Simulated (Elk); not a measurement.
# AlP (F-43m): refractive index against wavelength

The refractive index of AlP (F-43m) below the direct gap (3.34 eV on the mesh) is read from one computed spectrum, n = √(Re ε).

The structure is cubic, space group F-43m (No. 216). Conventional cell: a = 5.451 Å, b = 5.451 Å, c = 5.451 Å, α = 90.00°, β = 90.00°, γ = 90.00°. Around P on site c lie 4 Al at 2.36 Å. Al on site a has 4 P at 2.36 Å as nearest neighbours.

Method: Elk 11.2.3 (patched build), PBE, independent particles, k-mesh 11×11×11, Lorentzian half width 0.15 eV.

Launch of the response step: `OMP_NUM_THREADS=4 elk`. The run took 14 s, its band step included, on 4 threads of Arm Neoverse V2 (shared host).

```tsv
wavelength (nm)	photon energy E (eV)	n
1550	0.800	2.9668
1310	0.946	2.9816
1064	1.165	3.0092
850	1.459	3.0575
700	1.771	3.1261
633	1.959	3.1777
532	2.331	?
```

In the single-oscillator model n² − 1 = E₀E_d/(E₀² − E²), so 1/(n² − 1) = E₀/E_d − E²/(E₀E_d) is linear in E².

Working, on the rows shown:

| x = E² (eV²) | y = 1/(n² − 1) |
| --- | --- |
| 0.639837 | 0.128174 |
| 0.895757 | 0.126744 |
| 1.35784 | 0.124142 |
| 2.12762 | 0.119785 |
| 3.13716 | 0.113993 |
| 3.83641 | 0.109917 |

Means: x̄ = 1.9991, ȳ = 0.12046. Σ(x − x̄)(y − ȳ) = -0.0466, Σ(x − x̄)² = 8.164. Slope = -0.0466 / 8.164 = -0.005708; intercept = ȳ − slope · x̄ = 0.13187. Turned back into n, the line misses the rows shown by at most 0.00071.

Predict the last column of the withheld row from the fit.

At x = 5.4314 the line gives y = 0.10087, that is 3.3036. The run gave 3.3103, so the extrapolation is off by 0.0067, 1.9 % of the range in the table.

Refitted with all rows, the slope is -0.00578 and the intercept 0.13199. These give E₀ = √(intercept/−slope) = 4.78 eV and E_d = E₀/intercept = 36.2 eV; E₀ is 1.4 times the direct gap. The electronic limit at long wavelengths, without lattice vibrations, is n = √(1 + 1/intercept) = 2.929. The cell comes from an older database entry, whose edges can be off by a per cent or so. Excitons are left out and so are local fields; PBE gaps are as a rule too small. The values come from a sum over the points of one k-mesh and carry its error, which grows as the direct gap shrinks.

[Logs are printed without paths, hosts, clocks, repeated set-up lines and the standing remarks that a program may print on its own settings, such as how far it seeks lower states.]
